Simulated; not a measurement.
**V_Ga in Ga2O3 (R-3c), charge −1**

One charge state (−1) of a vacancy in Ga2O3 (R-3c), run in a cell of 80 host atoms with 1 Ga taken out.

Calculated with an electronic-structure code; plane-wave PAW DFT, PBEsol; relaxation and single points of a defect supercell at fixed charge in a uniform background.

## Step 1: Starting point

The cell holds 79 atoms: 31 Ga and 48 O. Its edges and angles: a = 10.665 Å, b = 10.665 Å, c = 10.665 Å, α = 55.9°, β = 55.9°, γ = 55.9°. It derives from Ga2O3 (space group R-3c). Nearest the centre at fractional (0.572, 0.572, 0.572): O57 at 1.93 Å, O35 at 1.93 Å, O66 at 1.93 Å, O68 at 2.08 Å, O39 at 2.08 Å, O60 at 2.08 Å, Ga73 at 2.84 Å, Ga11 at 2.95 Å. The cell carries charge −1.

Coordinates:

```xyz
79
Lattice="5.0010 2.8873 8.9658 -5.0010 2.8873 8.9658 0.0000 -5.7747 8.9658" Properties=species:S:1:pos:R:3 pbc="T T T"
Ga    0.0000    0.0000   11.5084
Ga    0.0000    0.0000    8.6647
Ga    0.0000    0.0000    1.9403
Ga    0.0000    0.0000    4.7840
O     0.7571    1.5760    5.6036
O     0.9863   -1.4437    5.6036
O    -1.7434   -0.1323    5.6036
O    -0.7571   -1.5760    7.8451
O     1.7434    0.1323    7.8451
O    -0.9863    1.4437    7.8451
Ga    0.0000   -2.8873   15.9913
Ga    0.0000   -2.8873   13.1476
Ga    0.0000   -2.8873    6.4232
Ga    0.0000   -2.8873    9.2670
O     0.7571   -1.3114   10.0866
O     0.9863   -4.3310   10.0866
O    -1.7434   -3.0197   10.0866
O    -0.7571   -4.4633   12.3280
O     1.7434   -2.7550   12.3280
O    -0.9863   -1.4437   12.3280
Ga   -2.5005    1.4437   15.9913
Ga   -2.5005    1.4437   13.1476
Ga   -2.5005    1.4437    6.4232
Ga   -2.5005    1.4437    9.2670
O    -1.7434    3.0197   10.0866
O    -1.5142    0.0000   10.0866
O    -4.2439    1.3114   10.0866
O    -3.2576   -0.1323   12.3280
O    -0.7571    1.5760   12.3280
O    -3.4868    2.8873   12.3280
Ga   -2.5005   -1.4437   20.4742
Ga   -2.5005   -1.4437   17.6305
Ga   -2.5005   -1.4437   10.9061
Ga   -2.5005   -1.4437   13.7499
O    -1.7434    0.1323   14.5695
O    -1.5142   -2.8873   14.5695
O    -4.2439   -1.5760   14.5695
O    -3.2576   -3.0197   16.8109
O    -0.7571   -1.3114   16.8109
O    -3.4868    0.0000   16.8109
Ga    2.5005    1.4437   15.9913
Ga    2.5005    1.4437   13.1476
Ga    2.5005    1.4437    6.4232
Ga    2.5005    1.4437    9.2670
O     3.2576    3.0197   10.0866
O     3.4868    0.0000   10.0866
O     0.7571    1.3114   10.0866
O     1.7434   -0.1323   12.3280
O     4.2439    1.5760   12.3280
O     1.5142    2.8873   12.3280
Ga    2.5005   -1.4437   20.4742
Ga    2.5005   -1.4437   17.6305
Ga    2.5005   -1.4437   10.9061
Ga    2.5005   -1.4437   13.7499
O     3.2576    0.1323   14.5695
O     3.4868   -2.8873   14.5695
O     0.7571   -1.5760   14.5695
O     1.7434   -3.0197   16.8109
O     4.2439   -1.3114   16.8109
O     1.5142    0.0000   16.8109
Ga    0.0000    2.8873   20.4742
Ga    0.0000    2.8873   17.6305
Ga    0.0000    2.8873   10.9061
Ga    0.0000    2.8873   13.7499
O     0.7571    4.4633   14.5695
O     0.9863    1.4437   14.5695
O    -1.7434    2.7550   14.5695
O    -0.7571    1.3114   16.8109
O     1.7434    3.0197   16.8109
O    -0.9863    4.3310   16.8109
Ga    0.0000    0.0000   24.9572
Ga    0.0000    0.0000   22.1134
Ga    0.0000    0.0000   18.2328
O     0.7571    1.5760   19.0524
O     0.9863   -1.4437   19.0524
O    -1.7434   -0.1323   19.0524
O    -0.7571   -1.5760   21.2938
O     1.7434    0.1323   21.2938
O    -0.9863    1.4437   21.2938
```

Screening for the image-charge correction: ε∞ = (4.48, 4.48, 4.34), ε0 = (13.08, 13.08, 18.82), from a response run on this crystal (DFPT, PBEsol) at that run's own cell.

The cell's shortest repeat is 10.0 Å.

The total moment is held at 2 μB.

## Step 2: Relaxation, PBEsol

Each atom starts 0.05 Å or so off its site in a random direction: a symmetric start keeps its symmetry, and would miss off-centre moves and Jahn–Teller distortions. Forces are taken at one point at (¼, ¼, ¼). The cell holds 1 electron more than the neutral one, with a uniform background that keeps it neutral on the whole. The moment is locked at 2 μB to get this spin state; other moments, where tried, are runs of their own.

qm1_M2.relax/input.yaml

```yaml
crystal:
  lattice:
    - [2.50051634, 1.4436738, 4.48291352]
    - [-2.50051634, 1.4436738, 4.48291352]
    - [0.0, -2.88734754, 4.48291354]
  atoms:
    - { symbol: Ga, position: [0.85572467, 0.85572467, 0.85572467] }
    - { symbol: Ga, position: [0.64427533, 0.64427533, 0.64427533] }
    - { symbol: Ga, position: [0.14427533, 0.14427533, 0.14427533] }
    - { symbol: Ga, position: [0.35572467, 0.35572467, 0.35572467] }
    - { symbol: O, position: [0.75, 0.4472156, 0.0527844] }
    - { symbol: O, position: [0.4472156, 0.0527844, 0.75] }
    - { symbol: O, position: [0.0527844, 0.75, 0.4472156] }
    - { symbol: O, position: [0.25, 0.5527844, 0.9472156] }
    - { symbol: O, position: [0.9472156, 0.25, 0.5527844] }
    - { symbol: O, position: [0.5527844, 0.9472156, 0.25] }
  supercell: [2, 2, 2]
  defects: [{ vacancy: 72 }]
total_charge: -1
basis:
  ecutwfc: 420
  xc_grid: 2
hamiltonian:
  xc: pbesol
  pseudopotentials: { kind: paw, paw: { folder: soft_1 }, xc_functional: pbe }
kpoints:
  mp_grid: { grid: [1, 1, 1], shift: [0.25, 0.25, 0.25] }
magnetization:
  spin_polarized: true
  initial_magnetization: 2
  spin_locking: { lock_magnetization: hard }
scf:
  occupations: { method: fixed }
  max_iter: 60
output:
  forces: true
  charged_corrections:
    epsilon: [4.48, 4.48, 4.34]
    static_epsilon: [13.08, 13.08, 18.82]
relax:
  f_tol: 0.02
  max_steps: 80
  random_displacement: { amplitude: 0.05, seed: 4986 }
checkpoint:
  write: "../qm1_M2.relax.run"
  compress: false
  write_wavefunctions: true
  write_every: 100000
```

On the command line:

```sh
dft run input.yaml --threads 8 --pin off --max-ram 15073MiB --backend cpu --events-out ev --progress --plain --runs-dir out
```

Numbers of over 12 decimals in the logs are rounded to 6 here.

What it wrote:

```text
[... repeated set-up lines and file paths are left out, and long positions are rounded to six places ...]
Engine: dft, aarch64-unknown-linux-gnu
Pseudopotentials: kind: paw
Pseudopotential: Ga, paw, valence charge 13, recommended cutoff 420 eV (normal), soft_1/Ga.paw
Pseudopotential: O, paw, valence charge 6, recommended cutoff 420 eV (normal), soft_1/O.paw
Functional definition: PBEsol
  exchange = pbesol_x
  correlation = pbesol_c
Crystal: 79 atoms, lattice volume = 776.784 Å³
Basis set: ecut = 420 eV, 15215 PW (Γ), exchange–correlation on 144×144×144 points (8 copies of the dense FFT grid, shifted against one another)
Bands: 426, of which v1, the nominal top of the filled ones, is band 346 counted from 1 (345 counted from 0)
Symmetry: 1 space group operations
k-points: 1
Non-local potential: Ga, projectors of the file, l = 0: 2, l = 1: 2, l = 2: 3, l = 3: 1
Non-local potential: O, projectors of the file, l = 0: 2, l = 1: 2, l = 2: 1
PAW form: soft (Blöchl's): semilocal exchange-correlation on the pseudo side does not see the compensation charge
PAW frozen core: Ga, regenerated for the run's functional, and the local potential with it (the file was generated under x = pbe(κ = 0.804, μ = 0.219515), c = pbe(β = 0.066725))
PAW frozen core: O, regenerated for the run's functional, and the local potential with it (the file was generated under x = pbe(κ = 0.804, μ = 0.219515), c = pbe(β = 0.066725))
PAW one-centre angular grid: Ga, 590 points (default); XC on 64 Gauss nodes
PAW one-centre angular grid: O, 110 points (default); XC on 64 Gauss nodes
Initial density: superposition of atomic densities (chi_scale 0.1, normalization cell, long waves kept (reshape's long-wave potential 0.44 eV rms))
Starting moments: Σ|m| = 2 μB on 79 of 79 sites
Initial wavefunctions: pseudopotential atomic-orbital guess
Functional: x = pbesol(κ = 0.804, μ = 0.123457), c = pbesol(β = 0.046)
SCF iter   1: F=—  HF=-142983.875011 eV  |F-HF|=—  |Δ(HF+E_count)|=         —  Δρ=6.29e-2 (↑5.51e-2 ↓6.29e-2)  dr2=4.73e1  dr2_m=1.01e0  M=2.000 μB ∫|m|=2.108 μB  β_m=0.30  ethr=3.10e-3  ⟨swp⟩=4.0  Hψ=2346  notcnv=0  defer=148
preconditioner: auto → Resta (q_TF=auto, 2.676 Å⁻¹)  ε∞=4.5  [insulator: Δε(μ)=0.147 eV  Ē_g=18.729 eV  n_scr=264 (ndim 8)  ℏωp=35.0 eV  f_vac=0.002  ε∞_Penn≈4.5]
spin=Collinear: Resta preconditioning applied to the charge; magnetization (m = ρ↑ − ρ↓) channel mixes plain (no charge-response kernel on spin).
SCF iter   2: F=—  HF=-142976.579904 eV  |F-HF|=—  |Δ(HF+E_count)|=    7.30e0  Δρ=4.57e-2 (↑3.77e-2 ↓4.57e-2)  dr2=2.58e1  dr2_m=9.35e-1  M=2.000 μB ∫|m|=2.130 μB  β_m=0.51  ethr=3.10e-3  ⟨swp⟩=3.0  Hψ=1533  notcnv=0  defer=156
SCF iter   3: F=—  HF=-142973.255154 eV  |F-HF|=—  |Δ(HF+E_count)|=    3.32e0  Δρ=3.60e-2 (↑2.04e-2 ↓3.60e-2)  dr2=1.77e1  dr2_m=1.14e0  M=2.000 μB ∫|m|=2.210 μB  β_m=0.57  ethr=3.10e-3  ⟨swp⟩=2.5  Hψ=1422  notcnv=0  defer=156
SCF iter   4: F=—  HF=-142970.262616 eV  |F-HF|=—  |Δ(HF+E_count)|=    2.99e0  Δρ=2.69e-2 (↑6.58e-3 ↓2.69e-2)  dr2=8.51e0  dr2_m=9.95e-1  M=2.000 μB ∫|m|=2.236 μB  β_m=0.49  ethr=2.55e-3  ⟨swp⟩=2.5  Hψ=1427  notcnv=0  defer=156
SCF iter   5: F=—  HF=-142969.807360 eV  |F-HF|=—  |Δ(HF+E_count)|=   4.55e-1  Δρ=2.15e-2 (↑4.09e-3 ↓2.15e-2)  dr2=5.69e0  dr2_m=7.41e-1  M=2.000 μB ∫|m|=2.259 μB  β_m=0.45  ethr=1.23e-3  ⟨swp⟩=2.0  Hψ=1421  notcnv=0  defer=156
SCF iter   6: F=—  HF=-142969.500566 eV  |F-HF|=—  |Δ(HF+E_count)|=   3.07e-1  Δρ=1.44e-2 (↑2.30e-3 ↓1.44e-2)  dr2=2.30e0  dr2_m=3.76e-1  M=2.000 μB ∫|m|=2.225 μB  β_m=0.49  ethr=8.23e-4  ⟨swp⟩=2.0  Hψ=932  notcnv=0  defer=156
SCF iter   7: F=—  HF=-142969.471396 eV  |F-HF|=—  |Δ(HF+E_count)|=   2.92e-2  Δρ=1.16e-2 (↑1.94e-3 ↓1.16e-2)  dr2=1.60e0  dr2_m=2.38e-1  M=2.000 μB ∫|m|=2.222 μB  β_m=0.48  ethr=3.32e-4  ⟨swp⟩=2.0  Hψ=1303  notcnv=0  defer=156
SCF iter   8: F=—  HF=-142969.579249 eV  |F-HF|=—  |Δ(HF+E_count)|=   1.08e-1  Δρ=1.92e-2 (↑1.07e-3 ↓1.92e-2)  dr2=4.26e0  dr2_m=6.22e-1  M=2.000 μB ∫|m|=2.264 μB  β_m=0.41  ethr=2.31e-4  ⟨swp⟩=2.0  Hψ=1128  notcnv=0  defer=156  recentre
SCF iter   9: F=—  HF=-142969.464845 eV  |F-HF|=—  |Δ(HF+E_count)|=   1.14e-1  Δρ=7.22e-3 (↑1.02e-3 ↓7.22e-3)  dr2=6.14e-1  dr2_m=9.40e-2  M=2.000 μB ∫|m|=2.214 μB  β_m=0.46  ethr=2.31e-4  ⟨swp⟩=2.0  Hψ=1124  notcnv=0  defer=154
SCF iter  10: F=—  HF=-142969.459574 eV  |F-HF|=—  |Δ(HF+E_count)|=   5.27e-3  Δρ=2.50e-3 (↑3.70e-4 ↓2.50e-3)  dr2=6.86e-2  dr2_m=9.81e-3  M=2.000 μB ∫|m|=2.212 μB  β_m=0.36  ethr=8.87e-5  ⟨swp⟩=2.0  Hψ=818  notcnv=0  defer=156
SCF iter  11: F=—  HF=-142969.458712 eV  |F-HF|=—  |Δ(HF+E_count)|=   8.62e-4  Δρ=1.45e-3 (↑2.23e-4 ↓1.45e-3)  dr2=2.48e-2  dr2_m=3.33e-3  M=2.000 μB ∫|m|=2.213 μB  β_m=0.31  ethr=9.91e-6  ⟨swp⟩=2.0  Hψ=1021  notcnv=0  defer=156
SCF iter  12: F=—  HF=-142969.458295 eV  |F-HF|=—  |Δ(HF+E_count)|=   4.17e-4  Δρ=9.63e-4 (↑1.36e-4 ↓9.63e-4)  dr2=9.02e-3  dr2_m=1.67e-3  M=2.000 μB ∫|m|=2.214 μB  β_m=0.41  ethr=3.59e-6  ⟨swp⟩=2.0  Hψ=713  notcnv=0  defer=151
SCF iter  13: F=—  HF=-142969.457717 eV  |F-HF|=—  |Δ(HF+E_count)|=   5.78e-4  Δρ=5.97e-4 (↑1.10e-4 ↓5.97e-4)  dr2=4.44e-3  dr2_m=5.86e-4  M=2.000 μB ∫|m|=2.215 μB  β_m=0.36  ethr=1.30e-6  ⟨swp⟩=2.0  Hψ=1025  notcnv=0  defer=151
SCF iter  14: F=—  HF=-142969.457678 eV  |F-HF|=—  |Δ(HF+E_count)|=   3.97e-5  Δρ=4.69e-4 (↑5.55e-5 ↓4.69e-4)  dr2=2.66e-3  dr2_m=3.70e-4  M=2.000 μB ∫|m|=2.215 μB  β_m=0.43  ethr=6.41e-7  ⟨swp⟩=1.0  Hψ=701  notcnv=0  defer=151
SCF iter  15: F=—  HF=-142969.457638 eV  |F-HF|=—  |Δ(HF+E_count)|=   3.97e-5  Δρ=1.53e-4 (↑2.82e-5 ↓1.53e-4)  dr2=3.06e-4  dr2_m=3.85e-5  M=2.000 μB ∫|m|=2.215 μB  β_m=0.44  ethr=3.85e-7  ⟨swp⟩=1.5  Hψ=702  notcnv=0  defer=151
SCF iter  16: F=—  HF=-142969.457641 eV  |F-HF|=—  |Δ(HF+E_count)|=   2.99e-6  Δρ=6.09e-5 (↑1.26e-5 ↓6.09e-5)  dr2=4.52e-5  dr2_m=6.02e-6  M=2.000 μB ∫|m|=2.215 μB  β_m=0.38  ethr=4.42e-8  ⟨swp⟩=2.0  Hψ=1075  notcnv=0  defer=151
SCF iter  17: F=—  HF=-142969.457640 eV  |F-HF|=—  |Δ(HF+E_count)|=   3.58e-7  Δρ=2.11e-5 (↑7.57e-6 ↓2.11e-5)  dr2=5.93e-6  dr2_m=6.12e-7  M=2.000 μB ∫|m|=2.215 μB  β_m=0.38  ethr=1.45e-9  ⟨swp⟩=2.0  Hψ=2006  notcnv=0
SCF iter  18: F=—  HF=-142969.457641 eV  |F-HF|=—  |Δ(HF+E_count)|=   6.32e-7  Δρ=4.15e-5 (↑5.07e-6 ↓4.15e-5)  dr2=2.02e-5  dr2_m=2.92e-6  M=2.000 μB ∫|m|=2.215 μB  β_m=0.28  ethr=8.57e-10  ⟨swp⟩=3.0  Hψ=1561  notcnv=0  recentre
SCF iter  19: F=—  HF=-142969.457641 eV  |F-HF|=—  |Δ(HF+E_count)|=   3.05e-7  Δρ=1.74e-5 (↑4.59e-6 ↓1.74e-5)  dr2=3.74e-6  dr2_m=4.63e-7  M=2.000 μB ∫|m|=2.215 μB  β_m=0.29  ethr=8.57e-10  ⟨swp⟩=1.0  Hψ=1875  notcnv=0
[...]
relax step   7: F+E_penalty+E_count = -142972.35566514 eV  Δ(F+E_penalty+E_count) = -8.838e-4 eV  max|allowed force component| = 3.272e-2 eV/Å  Δτ_max = 0.0184 Å  (11 SCF iters, dr2 threshold 1.24e-6 eV, accepted)
SCF iter   1: F=—  HF=-142972.358594 eV  |F-HF|=—  |Δ(HF+E_count)|=         —  Δρ=6.44e-4 (↑5.89e-4 ↓6.44e-4)  dr2=3.94e-3  dr2_m=4.40e-5  M=2.000 μB ∫|m|=2.225 μB  β_m=0.30  ethr=4.04e-6  ⟨swp⟩=4.0  Hψ=1910  notcnv=0  defer=156
SCF iter   2: F=—  HF=-142972.357808 eV  |F-HF|=—  |Δ(HF+E_count)|=   7.86e-4  Δρ=4.42e-4 (↑4.07e-4 ↓4.42e-4)  dr2=1.88e-3  dr2_m=1.61e-5  M=2.000 μB ∫|m|=2.225 μB  β_m=0.58  ethr=5.69e-7  ⟨swp⟩=1.0  Hψ=926  notcnv=0  defer=154
SCF iter   3: F=—  HF=-142972.357697 eV  |F-HF|=—  |Δ(HF+E_count)|=   1.11e-4  Δρ=8.13e-4 (↑1.16e-4 ↓8.13e-4)  dr2=8.23e-3  dr2_m=9.70e-4  M=2.000 μB ∫|m|=2.225 μB  β_m=0.39  ethr=2.71e-7  ⟨swp⟩=2.0  Hψ=1352  notcnv=0  defer=154  recentre
SCF iter   4: F=—  HF=-142972.357283 eV  |F-HF|=—  |Δ(HF+E_count)|=   4.14e-4  Δρ=4.52e-5 (↑2.65e-5 ↓4.52e-5)  dr2=2.79e-5  dr2_m=2.54e-6  M=2.000 μB ∫|m|=2.225 μB  β_m=0.53  ethr=2.71e-7  ⟨swp⟩=2.0  Hψ=1308  notcnv=0  defer=151
SCF iter   5: F=—  HF=-142972.356494 eV  |F-HF|=—  |Δ(HF+E_count)|=   7.89e-4  Δρ=8.24e-5 (↑2.05e-5 ↓8.24e-5)  dr2=9.13e-5  dr2_m=9.06e-6  M=2.000 μB ∫|m|=2.225 μB  β_m=0.53  ethr=4.03e-9  ⟨swp⟩=2.0  Hψ=1387  notcnv=0  defer=151
SCF iter   6: F=—  HF=-142972.356498 eV  |F-HF|=—  |Δ(HF+E_count)|=   3.32e-6  Δρ=5.50e-5 (↑1.18e-5 ↓5.50e-5)  dr2=3.95e-5  dr2_m=4.39e-6  M=2.000 μB ∫|m|=2.225 μB  β_m=0.45  ethr=4.03e-9  ⟨swp⟩=2.0  Hψ=1348  notcnv=0  defer=151
SCF iter   7: F=—  HF=-142972.356497 eV  |F-HF|=—  |Δ(HF+E_count)|=   7.27e-7  Δρ=1.47e-5 (↑5.03e-6 ↓1.47e-5)  dr2=3.04e-6  dr2_m=2.91e-7  M=2.000 μB ∫|m|=2.225 μB  β_m=0.41  ethr=4.03e-9  ⟨swp⟩=2.0  Hψ=742  notcnv=0  defer=151
SCF iter   8: F=—  HF=-142972.356497 eV  |F-HF|=—  |Δ(HF+E_count)|=   1.51e-7  Δρ=6.88e-6 (↑2.52e-6 ↓6.88e-6)  dr2=6.98e-7  dr2_m=6.37e-8  M=2.000 μB ∫|m|=2.225 μB  β_m=0.42  ethr=4.39e-10  ⟨swp⟩=2.0  Hψ=836  notcnv=0  defer=151
SCF iter   9: F=—  HF=-142972.356497 eV  |F-HF|=—  |Δ(HF+E_count)|=   1.87e-8  Δρ=4.22e-6 (↑1.75e-6 ↓4.22e-6)  dr2=2.86e-7  dr2_m=2.35e-8  M=2.000 μB ∫|m|=2.225 μB  β_m=0.43  ethr=1.01e-10  ⟨swp⟩=2.0  Hψ=1069  notcnv=0  defer=151
SCF iter  10: F=-142972.356497 eV  HF=-142972.356497 eV  |F-HF|=1.68e-8  |Δ(HF+E_count)|=   1.11e-8  Δρ=1.57e-6 (↑1.39e-6 ↓1.57e-6)  dr2=7.01e-8  dr2_m=1.66e-9  M=2.000 μB ∫|m|=2.225 μB  ethr=1.45e-11  ⟨swp⟩=2.0  Hψ=2191  notcnv=0
SCF 8 converged in 10 iterations: F = -142972.356497 eV  dr2 = 7.01e-8
relax step   8: F+E_penalty+E_count = -142972.35649672 eV  Δ(F+E_penalty+E_count) = -8.316e-4 eV  max|allowed force component| = 8.228e-3 eV/Å  Δτ_max = 0.0066 Å  (10 SCF iters, accepted)
NSCF: frozen V_eff on 1 k-points
the band table was solved once a step of the walk had ended and its energy, with any forces and stress, was formed, with the checks that follow a solve (3244 applications of the Hamiltonian). They found nothing against the state; [...]
SCF converged after 10 iterations
Stability checked in part: among states of this total moment the steps that led to this state did not find it unstable. No probe was made; neither looks for a lower state of another moment (fixed_total_moment; see scf.lower_state_search)
Magnetization: 2.0000 μB (347.0000 up, 345.0000 down)
Absolute magnetization: 2.2226 μB (∫|ρ↑−ρ↓|, with the PAW one-centre terms)
Spin contamination: 0.0055 ħ² per cell (⟨S²⟩ above its minimum at these occupations)
Per-site moments (μB) at R_I (Å): [(-5.099955710700229e-5, 0.795651), (7.291268672785471e-5, 0.795149), (1.8294261042012396e-5, 0.792570), [... 76 left out ...]
Free energy (F): -142972.356497 eV
Harris-Foulkes:  -142972.356497 eV  (|F-HF|=1.68e-8)
Internal energy: -142972.356497 eV  (E = F + TS)
E sigma→0 (E₀):  -142972.356497 eV
Fermi energy:    8.763376 (↑ 8.661869, ↓ 8.763376) eV
--- Per-component energies (eV) ---
  E_band       = -284.618040
  E_kinetic    = 11599.292326
  E_local      = -52097.159181  (includes V_loc(G=0)·N_el)
  E_nonlocal   = -120.252003
  E_hartree    = 30826.696585
  E_xc         = -5312.083081
  E_vxc        = -6067.384697  (∫ρ·V_xc dr)
  E_paw        = -68370.533917  (= ΣΔE_a)
  E_vpaw       = -15252.541107  (= ΣTr[D̂ρ^β])
  E_aug_tail   = 0.031642  (compensation charges beyond the density's cutoff)
  E_ewald      = -59526.795039
  E_core_change = 28.446172  (= ΣΔE_core)
  E_smearing   = -0.000000  (= −TS)
  E_closure    = 0.000000  (closes the sum)
  E_deformation_potential = -18.148268  (in the stress; not in F)
  Σ components = -142972.356497   (vs F -142972.356497, Δ=0.00e0)
--- Forces (eV/Å), atoms counted from 1 ---
  atom   1  Ga     0.00285751    -0.00361802    -0.00098478
  atom   2  Ga     0.00185234     0.00035812    -0.00393720
  [... 8 atoms left out ...]
  atom  11  Ga     0.00341731    -0.00169066     0.00029317
  [... 9 atoms left out ...]
  atom  21  Ga    -0.00293743    -0.00451937    -0.00418269
  [... 13 atoms left out ...]
  atom  35  O      0.00050006     0.00046911    -0.00131963
  [... 3 atoms left out ...]
  atom  39  O      0.00504428    -0.00382437    -0.00360151
  [... 1 atom left out ...]
  atom  41  Ga    -0.00258344    -0.00463026     0.00652005
  [... 15 atoms left out ...]
  atom  57  O     -0.00319403     0.00023629    -0.00164088
  [... 2 atoms left out ...]
  atom  60  O     -0.00406532     0.00711241    -0.00061159
  [... 5 atoms left out ...]
  atom  66  O      0.00216497     0.00038879    -0.00567864
  [... 1 atom left out ...]
  atom  68  O     -0.00401665    -0.00075741    -0.00180619
  [... 4 atoms left out ...]
  atom  73  Ga     0.00178429     0.00340799    -0.00822796
  [... 6 atoms left out ...]
  max |Σ_I F_I| component: 5.09e-5 eV/Å
--- Charged-cell corrections in eV (Makov–Payne, q = -1.000 e, ε = [13.080, 13.080, 18.820]) ---
  F (periodic)     = -142972.356497  (uncorrected; the corrections below are reported, never added to it)
  E_corr1          = +0.153049  (monopole, q²α_M/2ε̄L, of the cell on which ε is isotropic)
  F Makov-Payne    = -142972.203447  (F + E_corr1; no measured alignment; for a localised charge, not one spread in a band: unchecked)
  no potential alignment in this run, which stands beside a crystal: run the host's input off dft write-host-input, and read the two finished runs by dft place-levels (neither reads a slab, a wire or a sheet, whose cell leaves a vacuum)
--- Band table (eV) ---
  k-point 0 ↑: bands = ["-10.2841", "-9.8136", "-9.5169", "-9.5011", [... 418 left out ...] "20.3345", "20.4284", "20.4665", "20.5565"]
  k-point 0 ↓: bands = ["-10.2451", "-9.7725", "-9.4923", "-9.4325", [... 418 left out ...] "20.3563", "20.4450", "20.4772", "20.5750"]
--- Relaxed structure (8 steps of the walk, 8 accepted, 0 SCFs on fresh bases) ---
  F+E_penalty+E_count = -142972.35649672 eV   max|allowed force component| = 8.228e-3 eV/Å
  atoms:
    - { symbol: Ga, position: [0.428512, 0.427243, 0.428253] }
    - { symbol: Ga, position: [0.321503, 0.320227, 0.321339] }
    [... 8 atoms left out ...]
    - { symbol: Ga, position: [0.433185, 0.437427, 0.914279] }
    [... 9 atoms left out ...]
    - { symbol: Ga, position: [0.438778, 0.913202, 0.432969] }
    [... 13 atoms left out ...]
    - { symbol: O, position: [0.359738, 0.740202, 0.520686] }
    [... 3 atoms left out ...]
    - { symbol: O, position: [0.467917, 0.632353, 0.786516] }
    [... 1 atom left out ...]
    - { symbol: Ga, position: [0.914552, 0.431854, 0.438403] }
    [... 15 atoms left out ...]
    - { symbol: O, position: [0.520925, 0.358404, 0.741292] }
    [... 2 atoms left out ...]
    - { symbol: O, position: [0.786785, 0.466556, 0.633394] }
    [... 5 atoms left out ...]
    - { symbol: O, position: [0.741422, 0.519601, 0.359597] }
    [... 1 atom left out ...]
    - { symbol: O, position: [0.633670, 0.785389, 0.467724] }
    [... 4 atoms left out ...]
    - { symbol: Ga, position: [0.671261, 0.669941, 0.671064] }
    [... 6 atoms left out ...]
```

Wall time 4.9 min (8 threads of Arm Neoverse V1, shared host); peak memory 4 GiB.

The steps of the relaxation:

| step | energy less that of the first step (eV) | largest force component (eV/Å) |
| --- | --- | --- |
| 1 | 0.0000 | 3.0831 |
| 2 | -1.9853 | 1.8761 |
| 3 | -2.8489 | 0.2862 |
| 4 | -2.8849 | 0.2048 |
| 5 | -2.8957 | 0.0954 |
| 6 | -2.8971 | 0.0756 |
| 7 | -2.8980 | 0.0327 |
| 8 | -2.8989 | 0.0082 |

The atoms that moved most (Å, from the sites as typed, ahead of the random displacement, the mean shift of all atoms taken out):

| atom | dx | dy | dz | length |
| --- | --- | --- | --- | --- |
| Ga73 | 0.000 | 0.000 | -0.195 | 0.195 |
| O35 | -0.166 | 0.039 | -0.043 | 0.176 |
| O57 | 0.049 | -0.163 | -0.043 | 0.176 |
| O66 | 0.116 | 0.123 | -0.043 | 0.175 |
| O39 | -0.072 | -0.051 | 0.102 | 0.134 |
| O68 | -0.008 | 0.088 | 0.102 | 0.134 |
| O60 | 0.081 | -0.036 | 0.101 | 0.134 |
| Ga21 | 0.121 | -0.038 | 0.008 | 0.127 |

The largest force component ends at 0.0082 eV/Å, within the tolerance of 0.02 eV/Å. The energy fell by 2.90 eV, counted from the randomly displaced start.

The atoms nearest to the centre after the run:

| atom | distance (Å) |
| --- | --- |
| O35 | 2.094 |
| O66 | 2.101 |
| O57 | 2.105 |
| O68 | 2.204 |
| O39 | 2.207 |
| O60 | 2.213 |
| Ga73 | 2.653 |
| Ga21 | 2.824 |
| Ga11 | 2.833 |
| Ga41 | 2.836 |

(Continued in part 2 of 2.)

[Logs are printed without paths, hosts, clocks, repeated set-up lines and the standing remarks that a program may print on its own settings, such as how far it seeks lower states.]

[Hosts, paths, dates, database ids (printed as entryN), source tags and the programs' standing remarks are cut or masked in the printed files.]

[A defect's name tells the site on which it was built; relaxed atoms can leave that site.]

[For some hosts the program warned that the k-mesh of the response run may be too coarse for force constants and the static dielectric constant; such warnings are not shown here.]
